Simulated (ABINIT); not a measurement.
# RbCl (Pm-3m): G0W0 with ABINIT, start to end, part 2 of 3

How does a plane-wave GW calculation on RbCl (Pm-3m) run from the first input to the gap?

ABINIT 10.8.3; LDA and many-body steps on it, plane waves. Known limits of the many-body steps: not at the basis limit; no spin-orbit coupling; coarse k mesh.

So far. Step 2 (Ground state): The gap is indirect, with the least direct gap 0.10 eV higher.

### 3. Bands along the symmetry lines

Level of this step: DFT, LDA, plane waves, norm-conserving pseudopotentials (ABINIT).

The cheap functional maps the bands first; the places of the edges decide which points the dearer methods must see.

Input file run.abi:

```
acell 3*1.0 Angstrom
rprim 
  3.935970510000 0.000000000000 0.000000000000
  0.000000000000 3.935970510000 0.000000000000
  0.000000000000 0.000000000000 3.935970510000
ntypat 2
znucl 37 17
natom 2
typat 1 2
xred 
  0.000000000000 0.000000000000 0.000000000000
  0.500000000000 0.500000000000 0.500000000000
pp_dirpath "pseudos"
pseudos "Rb.upf, Cl.upf"
ecut 24
iscf -2
irdden 1
kptopt 0
nkpt 50
kpt 
  0.00000000 0.00000000 0.00000000
  0.00000000 0.06250000 0.00000000
  0.00000000 0.12500000 0.00000000
  0.00000000 0.18750000 0.00000000
  0.00000000 0.25000000 0.00000000
  0.00000000 0.31250000 0.00000000
  0.00000000 0.37500000 0.00000000
  0.00000000 0.43750000 0.00000000
  0.00000000 0.50000000 0.00000000
  0.06250000 0.50000000 0.00000000
  0.12500000 0.50000000 0.00000000
  0.18750000 0.50000000 0.00000000
  0.25000000 0.50000000 0.00000000
  0.31250000 0.50000000 0.00000000
  0.37500000 0.50000000 0.00000000
  0.43750000 0.50000000 0.00000000
  0.50000000 0.50000000 0.00000000
  0.43750000 0.43750000 0.00000000
  0.37500000 0.37500000 0.00000000
  0.31250000 0.31250000 0.00000000
  0.25000000 0.25000000 0.00000000
  0.18750000 0.18750000 0.00000000
  0.12500000 0.12500000 0.00000000
  0.06250000 0.06250000 0.00000000
  0.00000000 0.00000000 0.00000000
  0.06250000 0.06250000 0.06250000
  0.12500000 0.12500000 0.12500000
  0.18750000 0.18750000 0.18750000
  0.25000000 0.25000000 0.25000000
  0.31250000 0.31250000 0.31250000
  0.37500000 0.37500000 0.37500000
  0.43750000 0.43750000 0.43750000
  0.50000000 0.50000000 0.50000000
  0.43750000 0.50000000 0.43750000
  0.37500000 0.50000000 0.37500000
  0.31250000 0.50000000 0.31250000
  0.25000000 0.50000000 0.25000000
  0.18750000 0.50000000 0.18750000
  0.12500000 0.50000000 0.12500000
  0.06250000 0.50000000 0.06250000
  0.00000000 0.50000000 0.00000000
  0.50000000 0.50000000 0.50000000
  0.50000000 0.50000000 0.43750000
  0.50000000 0.50000000 0.37500000
  0.50000000 0.50000000 0.31250000
  0.50000000 0.50000000 0.25000000
  0.50000000 0.50000000 0.18750000
  0.50000000 0.50000000 0.12500000
  0.50000000 0.50000000 0.06250000
  0.50000000 0.50000000 0.00000000
istwfk *1
nband 15
nbdbuf 2
tolwfr 1e-08
nstep 40
prtwf 0
prtvol 0
indata_prefix "in"
outdata_prefix "out"
tmpdata_prefix "tmp"
```

Launch:

```bash
$ OMP_NUM_THREADS=1 mpirun -n 4 abinit run.abi > log
```

Numbers of over 12 decimals in the logs are rounded to 6 here.

What it wrote:

```text
.Version 10.8.3 of ABINIT. v10.8.2 released Aug 2026.

 Symmetries : space group Pm -3 m (#221); Bravais cP (primitive cubic)
[... echo of the input left out ...]
== DATASET  1 ==================================================================
-   mpi_nproc: 4, omp_nthreads: 1 (-1 if OMP is not activated)

--- !DatasetInfo
iteration_state: {dtset: 1, }
dimensions: {natom: 2, nkpt: 50, mband: 15, nsppol: 1, nspinor: 1, nspden: 1, mpw: 2360, }
cutoff_energies: {ecut:  24.0, pawecutdg:  -1.0, }
electrons: {nelect:   1.60000000E+01, charge:   0.00000000E+00, occopt:   1.00000000E+00, tsmear:   1.00000000E-02, }

 Real(R)+Recip(G) space primitive vectors, cartesian coordinates (Bohr,Bohr^-1):
 R(1)=  7.4379063  0.0000000  0.0000000  G(1)=  0.1344464  0.0000000  0.0000000
 R(2)=  0.0000000  7.4379063  0.0000000  G(2)=  0.0000000  0.1344464  0.0000000
 R(3)=  0.0000000  0.0000000  7.4379063  G(3)=  0.0000000  0.0000000  0.1344464
 Unit cell volume ucvol=  4.1148320E+02 bohr^3
 Angles (23,13,12)=  9.00000000E+01  9.00000000E+01  9.00000000E+01 degrees

 getcut: wavevector=  0.0000  0.0000  0.0000  ngfft=  36  36  36
         ecut(hartree)=     24.000   => boxcut(ratio)=   2.19473

--- Pseudopotential description ------------------------------------------------
- Rb Generated using ONCVPSP code by D. R. Hamann
- 37.00000   9.00000  180309                  znucl, zion, pspdat
12 -1012 2 -1 2226                            pspcod,pspxc,lmax,lloc,mmax
     nproj     2     2     2
  pspatm : epsatm=   34.43095479
         --- l  ekb(1:nproj) -->
             0    9.016699   -0.508289
             1    3.217695   -0.387021
             2    1.152608   -1.054299
 pspatm: atomic psp has been read  and splines computed

- Cl Generated using ONCVPSP code by D. R. Hamann
- 17.00000   7.00000  180309                  znucl, zion, pspdat
12 -1012 2 -1 1016                            pspcod,pspxc,lmax,lloc,mmax
     nproj     2     2     2
  pspatm : epsatm=    8.88507506
         --- l  ekb(1:nproj) -->
[...]
pspatm: atomic psp has been read  and splines computed

--------------------------------------------------------------------------------

================================================================================
 prteigrs : about to open file out_EIG
 Non-SCF case, kpt    1 (  0.00000  0.00000  0.00000), residuals and eigenvalues=
  3.44E-09  5.44E-09  3.95E-09  4.96E-09  6.76E-09  2.91E-09  8.15E-09  8.79E-09
  3.43E-09  5.16E-09  9.38E-09  7.12E-09  3.26E-09  8.21E-08  1.48E-07
 -9.1673E-01 -4.6998E-01 -3.2537E-01 -3.2537E-01 -3.2537E-01 -2.0484E-02
 -2.0484E-02 -2.0484E-02  1.4930E-01  2.0090E-01  2.0090E-01  3.8104E-01
[...]
Non-SCF case, kpt    2 (  0.00000  0.06250  0.00000), residuals and eigenvalues=
  9.84E-09  3.99E-09  4.21E-09  5.34E-09  8.85E-09  4.30E-09  2.94E-09  6.48E-09
[...]
7.55E-09  5.11E-09  5.16E-09  5.74E-09  9.93E-09  3.98E-09  2.48E-09  4.26E-09
  7.19E-09  5.72E-09  8.39E-09  5.79E-09  3.99E-09  9.96E-09  4.59E-06
[...]
Non-SCF case, kpt   49 (  0.50000  0.50000  0.06250), residuals and eigenvalues=
[...]
Non-SCF case, kpt   50 (  0.50000  0.50000  0.00000), residuals and eigenvalues=
[...]
-9.1412E-01 -4.6255E-01 -3.4285E-01 -3.4285E-01 -3.2074E-01 -4.8681E-02
 -4.8681E-02 -1.6934E-02  1.9759E-01  2.2701E-01  3.0052E-01  3.0052E-01
[...]
--- !ResultsGS
iteration_state: {dtset: 1, }
comment   : Summary of ground state results
lattice_vectors:
- [  7.4379063,   0.0000000,   0.0000000, ]
- [  0.0000000,   7.4379063,   0.0000000, ]
- [  0.0000000,   0.0000000,   7.4379063, ]
lattice_lengths: [   7.43791,    7.43791,    7.43791, ]
lattice_angles: [ 90.000,  90.000,  90.000, ] # degrees, (23, 13, 12)
lattice_volume:   4.1148320E+02
convergence: {deltae:  0.000E+00, res2:  0.000E+00, residm:  9.989E-09, diffor:  0.000E+00, }
etotal    :  -4.36502463E+01
entropy   :   0.00000000E+00
fermie    :  -1.69342842E-02
cartesian_stress_tensor: null
pressure_GPa: null
xred      :
- [  0.0000E+00,   0.0000E+00,   0.0000E+00, Rb]
- [  5.0000E-01,   5.0000E-01,   5.0000E-01, Cl]
cartesian_forces: null
force_length_stats: {min: null, max: null, mean: null, }

 Integrated electronic density in atomic spheres:
 ------------------------------------------------
 Atom  Sphere_radius  Integrated_density
[...]
================================================================================

 ----iterations are completed or convergence reached----

 Mean square residual over all n,k,spin=   59.655E-10; max=  99.891E-10
 reduced coordinates (array xred) for    2 atoms
       0.000000000000      0.000000000000      0.000000000000
       0.500000000000      0.500000000000      0.500000000000

 cartesian coordinates (angstrom) at end:
    1      0.000000     0.000000     0.000000
    2      1.967985     1.967985     1.967985
 length scales=  1.889726125908  1.889726125908  1.889726125908 bohr
              =  1.000000000000  1.000000000000  1.000000000000 angstroms
 prteigrs : about to open file out_EIG
 Eigenvalues (hartree) for nkpt=  50  k points:
 kpt#   1, nband= 15, wtk=  1.00000, kpt=  0.0000  0.0000  0.0000 (reduced coord)
[...]
kpt#   2, nband= 15, wtk=  1.00000, kpt=  0.0000  0.0625  0.0000 (reduced coord)
[...]
kpt#   3, nband= 15, wtk=  1.00000, kpt=  0.0000  0.1250  0.0000 (reduced coord)
[...]
kpt#  49, nband= 15, wtk=  1.00000, kpt=  0.5000  0.5000  0.0625 (reduced coord)
  -0.91407   -0.46239   -0.34267   -0.34267   -0.32144   -0.04926   -0.04926   -0.01919
   0.20100    0.23108    0.30048    0.30048    0.40083    0.40083    0.45974
 kpt#  50, nband= 15, wtk=  1.00000, kpt=  0.5000  0.5000  0.0000 (reduced coord)
  -0.91412   -0.46255   -0.34285   -0.34285   -0.32074   -0.04868   -0.04868   -0.01693
   0.19759    0.22701    0.30052    0.30052    0.40279    0.40279    0.45721

== END DATASET(S) ==============================================================
================================================================================

 -outvars: echo values of variables after computation  --------
            nband          15
             nkpt          50
          spgroup         221
 [... the other variables as echoed above ...]

 Calculation completed.
```

Wall time 25 s (4 MPI ranks of AMD EPYC 7571, shared host); peak memory 0.29 GiB.

Numbers from this step:

```
gap                        : 4.523 eV
k of the valence top       : 0.5, 0.5, 0
k of the conduction bottom : 0, 0, 0
least direct gap           : 4.620 eV
```

The gap is 4.523 eV, as in the run before at this level.

Electronic bands along the path, in eV, zero at the top of the highest filled band; v1 is the highest filled band, c1 the lowest empty one:

```csv
point,v4,v3,v2,v1,c1,c2,c3,c4
Γ,-8.39,-0.10,-0.10,-0.10,4.52,5.93,5.93,10.83
halfway,-8.36,-0.96,-0.15,-0.15,5.87,6.42,7.15,10.53
X,-8.32,-1.61,-0.21,-0.21,7.29,7.81,7.97,9.49
halfway,-8.29,-1.24,-0.57,-0.11,6.63,7.29,8.85,9.41
M,-8.27,-0.86,-0.86,0.00,5.84,6.64,8.64,8.64
halfway,-8.32,-0.95,-0.55,-0.13,6.37,6.96,8.04,9.51
Γ,-8.39,-0.10,-0.10,-0.10,4.52,5.93,5.93,10.83
halfway,-8.50,-0.73,-0.67,-0.67,7.37,8.08,8.08,8.65
R,-8.73,-1.27,-1.27,-1.27,9.31,9.31,9.31,9.53
halfway,-8.53,-1.14,-0.79,-0.48,7.45,7.85,8.09,9.24
X,-8.32,-1.61,-0.21,-0.21,7.29,7.81,7.97,9.49
jump to R,-8.73,-1.27,-1.27,-1.27,9.31,9.31,9.31,9.53
halfway,-8.51,-1.07,-1.07,-0.71,7.20,8.06,8.71,8.71
M,-8.27,-0.86,-0.86,0.00,5.84,6.64,8.64,8.64
```

The electronic bands as a text plot (rows in eV, shown from -8.0 to 9.3 only):

```
    8.9 |           ++++++++            ++ +++  ++  ++++  +++++++
    8.2 |     ++++++        ++          +++++    ++++ ++++ +++
    7.5 |   ++ ++++++      +  +       ++++        ++++++++   ++
    6.7 |  ++++    +++++++++++++     +++                      +++
    6.0 |++++        ++++++ +++++++++                          ++
    5.3 |  +                   +     +
    4.6 |++                     +++++
    3.9 |
    3.1 |
    2.4 |
    1.7 |
    1.0 |
    0.3 |            ******                                     *
   -0.5 |*************    *****************       ********   ***
   -1.2 |   ***   ************            **************  *******
   -1.9 |      ***                                      **
   -2.6 |
   -3.3 |
   -4.0 |
   -4.8 |
   -5.5 |
   -6.2 |
   -6.9 |
   -7.6 |
         Γ      X      M          Γ            R        X|R     M
```

### 4. Empty states on the mesh, 2×2×2 mesh, 37 bands

The sums over transitions need many empty states on a uniform mesh; this step solves for them.

Input file run.abi:

```
acell 3*1.0 Angstrom
rprim 
  3.935970510000 0.000000000000 0.000000000000
  0.000000000000 3.935970510000 0.000000000000
  0.000000000000 0.000000000000 3.935970510000
ntypat 2
znucl 37 17
natom 2
typat 1 2
xred 
  0.000000000000 0.000000000000 0.000000000000
  0.500000000000 0.500000000000 0.500000000000
pp_dirpath "pseudos"
pseudos "Rb.upf, Cl.upf"
ecut 24
ngkpt 2 2 2
nshiftk 1
shiftk 0 0 0
kptopt 1
chksymbreak 0
iscf -2
irdden 1
istwfk *1
nband 37
nbdbuf 4
tolwfr 1e-09
nstep 60
prtvol 0
indata_prefix "in"
outdata_prefix "out"
tmpdata_prefix "tmp"
```

What it wrote:

```text
.Version 10.8.3 of ABINIT. v10.8.2 released Aug 2026.

 Symmetries : space group Pm -3 m (#221); Bravais cP (primitive cubic)
[... echo of the input left out ...]
== DATASET  1 ==================================================================
-   mpi_nproc: 4, omp_nthreads: 1 (-1 if OMP is not activated)

--- !DatasetInfo
iteration_state: {dtset: 1, }
dimensions: {natom: 2, nkpt: 4, mband: 37, nsppol: 1, nspinor: 1, nspden: 1, mpw: 2360, }
cutoff_energies: {ecut:  24.0, pawecutdg:  -1.0, }
electrons: {nelect:   1.60000000E+01, charge:   0.00000000E+00, occopt:   1.00000000E+00, tsmear:   1.00000000E-02, }

 Real(R)+Recip(G) space primitive vectors, cartesian coordinates (Bohr,Bohr^-1):
 R(1)=  7.4379063  0.0000000  0.0000000  G(1)=  0.1344464  0.0000000  0.0000000
 R(2)=  0.0000000  7.4379063  0.0000000  G(2)=  0.0000000  0.1344464  0.0000000
 R(3)=  0.0000000  0.0000000  7.4379063  G(3)=  0.0000000  0.0000000  0.1344464
 Unit cell volume ucvol=  4.1148320E+02 bohr^3
 Angles (23,13,12)=  9.00000000E+01  9.00000000E+01  9.00000000E+01 degrees

 getcut: wavevector=  0.0000  0.0000  0.0000  ngfft=  36  36  36
         ecut(hartree)=     24.000   => boxcut(ratio)=   2.19473

--- Pseudopotential description ------------------------------------------------
- Rb Generated using ONCVPSP code by D. R. Hamann
- 37.00000   9.00000  180309                  znucl, zion, pspdat
12 -1012 2 -1 2226                            pspcod,pspxc,lmax,lloc,mmax
     nproj     2     2     2
  pspatm : epsatm=   34.43095479
         --- l  ekb(1:nproj) -->
             0    9.016699   -0.508289
             1    3.217695   -0.387021
             2    1.152608   -1.054299
 pspatm: atomic psp has been read  and splines computed

- Cl Generated using ONCVPSP code by D. R. Hamann
- 17.00000   7.00000  180309                  znucl, zion, pspdat
12 -1012 2 -1 1016                            pspcod,pspxc,lmax,lloc,mmax
     nproj     2     2     2
  pspatm : epsatm=    8.88507506
         --- l  ekb(1:nproj) -->
[...]
pspatm: atomic psp has been read  and splines computed

--------------------------------------------------------------------------------

================================================================================
 prteigrs : about to open file out_EIG
 Non-SCF case, kpt    1 (  0.00000  0.00000  0.00000), residuals and eigenvalues=
  9.14E-10  5.52E-10  7.89E-11  2.87E-10  5.32E-10  2.20E-10  7.61E-10  7.06E-10
  2.87E-10  2.10E-10  8.91E-10  2.04E-10  5.21E-10  8.26E-10  2.58E-10  5.71E-10
  2.14E-10  2.87E-10  5.66E-10  2.07E-10  6.74E-10  5.58E-10  2.10E-10  3.95E-10
[...]
7.42E-10  3.53E-09  2.30E-05  8.92E-05  2.12E-04
 -9.1673E-01 -4.6998E-01 -3.2537E-01 -3.2537E-01 -3.2537E-01 -2.0484E-02
 -2.0484E-02 -2.0484E-02  1.4930E-01  2.0090E-01  2.0090E-01  3.8104E-01
  3.8104E-01  3.8104E-01  4.8565E-01  4.8565E-01  5.6385E-01  5.6385E-01
  5.6385E-01  6.1827E-01  6.1827E-01  6.1827E-01  6.2022E-01  6.2022E-01
  6.2022E-01  7.9812E-01  8.7473E-01  9.5776E-01  9.5776E-01  9.8443E-01
  9.8443E-01  1.0357E+00  1.0357E+00  1.0357E+00  1.2290E+00  1.2293E+00
  1.2311E+00
 prteigrs : prtvol=0 or 1, do not print more k-points.

--- !ResultsGS
iteration_state: {dtset: 1, }
comment   : Summary of ground state results
lattice_vectors:
- [  7.4379063,   0.0000000,   0.0000000, ]
- [  0.0000000,   7.4379063,   0.0000000, ]
- [  0.0000000,   0.0000000,   7.4379063, ]
lattice_lengths: [   7.43791,    7.43791,    7.43791, ]
lattice_angles: [ 90.000,  90.000,  90.000, ] # degrees, (23, 13, 12)
lattice_volume:   4.1148320E+02
convergence: {deltae:  0.000E+00, res2:  0.000E+00, residm:  9.966E-10, diffor:  0.000E+00, }
etotal    :  -4.36502463E+01
entropy   :   0.00000000E+00
fermie    :  -1.69342842E-02
cartesian_stress_tensor: null
pressure_GPa: null
xred      :
- [  0.0000E+00,   0.0000E+00,   0.0000E+00, Rb]
- [  5.0000E-01,   5.0000E-01,   5.0000E-01, Cl]
cartesian_forces: null
force_length_stats: {min: null, max: null, mean: null, }

 Integrated electronic density in atomic spheres:
 ------------------------------------------------
 Atom  Sphere_radius  Integrated_density
[...]
================================================================================

 ----iterations are completed or convergence reached----

 Mean square residual over all n,k,spin=   50.846E-11; max=  99.657E-11
 reduced coordinates (array xred) for    2 atoms
       0.000000000000      0.000000000000      0.000000000000
       0.500000000000      0.500000000000      0.500000000000

 cartesian coordinates (angstrom) at end:
    1      0.000000     0.000000     0.000000
    2      1.967985     1.967985     1.967985
 length scales=  1.889726125908  1.889726125908  1.889726125908 bohr
              =  1.000000000000  1.000000000000  1.000000000000 angstroms
 prteigrs : about to open file out_EIG
 Eigenvalues (hartree) for nkpt=   4  k points:
 kpt#   1, nband= 37, wtk=  0.12500, kpt=  0.0000  0.0000  0.0000 (reduced coord)
[...]
0.56385    0.56385    0.56385    0.61827    0.61827    0.61827    0.62022    0.62022
   0.62022    0.79812    0.87473    0.95776    0.95776    0.98443    0.98443    1.03566
   1.03566    1.03566    1.22901    1.22927    1.23105
 prteigrs : prtvol=0 or 1, do not print more k-points.

== END DATASET(S) ==============================================================
================================================================================

 -outvars: echo values of variables after computation  --------
            nband          37
             nkpt           4
          spgroup         221
 [... the other variables as echoed above ...]

 Calculation completed.
```

Run time: 11 s. Hardware: 4 MPI ranks; peak memory 0.27 GiB.

Numbers from this step:

* gap: 4.523 eV
* k of the valence top: 0.5, 0.5, 0
* k of the conduction bottom: 0, 0, 0
* least direct gap: 4.620 eV
* k points computed: 4
* lowest point of the top converged band, above the valence top: 27.69 eV

On this mesh the gap is 4.523 eV.

### 5. Screening, 2×2×2 mesh, 33 bands, screening to 87.1 eV

The RPA dielectric matrix is built and inverted for each q.

This step: RPA screening on LDA, plane waves, norm-conserving pseudopotentials.

Changes to run.abi since step 4:

```diff
@@ -20,10 +20,11 @@
 chksymbreak 0
-iscf -2
-irdden 1
 istwfk *1
-nband 37
-nbdbuf 4
-tolwfr 1e-09
-nstep 60
-prtvol 0
+occopt 1
+irdwfk 1
+optdriver 3
+nband 33
+ecuteps 3.2
+inclvkb 2
+awtr 1
+symchi 1
 indata_prefix "in"
```

What it wrote:

```text
.Version 10.8.3 of ABINIT. v10.8.2 released Aug 2026.

 Symmetries : space group Pm -3 m (#221); Bravais cP (primitive cubic)
[... echo of the input left out ...]
== DATASET  1 ==================================================================
-   mpi_nproc: 4, omp_nthreads: 1 (-1 if OMP is not activated)

--- !DatasetInfo
iteration_state: {dtset: 1, }
dimensions: {natom: 2, nkpt: 4, mband: 33, nsppol: 1, nspinor: 1, nspden: 1, mpw: 2360, }
cutoff_energies: {ecut:  24.0, pawecutdg:  -1.0, }
electrons: {nelect:   1.60000000E+01, charge:   0.00000000E+00, occopt:   1.00000000E+00, tsmear:   1.00000000E-02, }

 SCREENING: Calculation of the susceptibility and dielectric matrices

 Based on a program developped by R.W. Godby, V. Olevano, G. Onida, and L. Reining.
 Incorporated in ABINIT by V. Olevano, G.-M. Rignanese, and M. Torrent.
.Using double precision arithmetic ; gwpc =  8

[... cell and pseudopotentials left out ...]
--------------------------------------------------------------------------------

 ==== K-mesh for the wavefunctions ====
 Number of points in the irreducible wedge :     4
[... list of points left out ...]
 Together with 48 symmetry operations and time-reversal symmetry
 yields     8 points in the full Brillouin Zone.

 ==== Q-mesh for the screening function ====
 Number of points in the irreducible wedge :     4
[... list of points left out ...]
 Together with 48 symmetry operations and time-reversal symmetry
 yields     8 points in the full Brillouin Zone.

 setmesh: FFT mesh size selected  =    24x   24x   24
          total number of points  =        13824

 vcoul_init : cutoff-mode = AUXILIARY_FUNCTION
 q-points for optical limit:   1
     1)      0.000010    0.000020    0.000030

- screening: taking advantage of time-reversal symmetry
- Maximum band index for partially occupied states nbvw = 8
- Remaining bands to be divided among processors   nbcw = 25
- Number of bands treated by each node ~6

 Number of electrons calculated from density =   16.0000; Expected =   16.0000
 average of density, n =  0.038884
 r_s =    1.8311
 omega_plasma =   19.0213 [eV]

 calculating chi0 at frequencies [eV] :
  1    0.000000E+00    0.000000E+00
  2    0.000000E+00    1.902127E+01

--------------------------------------------------------------------------------
  q-point number  1        q = ( 0.000000, 0.000000, 0.000000) [r.l.u.]
--------------------------------------------------------------------------------
[... chi0 elements left out ...]
 For q-point:  0.000010 0.000020 0.000030
  dielectric constant =   3.1296
  dielectric constant without local fields =   3.6157

  Average fulfillment of the sum rule on Im[epsilon] for q-point    1 :     48.22  [%]
[... wings left out ...]
  q-point number  2        q = ( 0.500000, 0.000000, 0.000000) [r.l.u.]
--------------------------------------------------------------------------------
[... chi0 elements left out ...]
  Average fulfillment of the sum rule on Im[epsilon] for q-point    2 :     64.66  [%]

 [... 2 further q-points ...]
```

Wall time 6.3 s (4 MPI ranks); peak memory 0.36 GiB; 24 s of CPU time.

Numbers from this step:

```yaml
eps_infinity_with_local_fields_on_this_mesh_along_the_program_s_q_direction: 3.130
the_same_without_local_fields: 3.616
plasma_frequency: 19.02 eV
plane_waves_in_the_screening_matrix: 93
```

Local fields lower ε∞ by 13 %. On a Γ-centred mesh this coarse the value itself is usually too large, while a short band sum pulls it down.

(Continued in part 3 of 3.)

[Paths, hosts, dates, memory and timing lines, banners, echoed tables and standing remarks are left out of the program output.]

[Logs are printed without paths, hosts, clocks, repeated set-up lines and the standing remarks that a program may print on its own settings, such as how far it seeks lower states.]

[Runs of the session that timed out or met a known fault of the program may be left out.]

[Hosts, paths, dates, database ids (printed as entryN), source tags and the programs' standing remarks are cut or masked in the printed files.]

[G0W0 gaps are taken among the corrected bands and points alone; a level outside them can change the order at an edge.]

[Where the unnamed code stands beside ABINIT at settings called matched, ABINIT's density can come from a denser mesh and the files from another edition; pairs whose starting gaps differed by over 0.03 eV were left out, so agreement reads better than it is.]
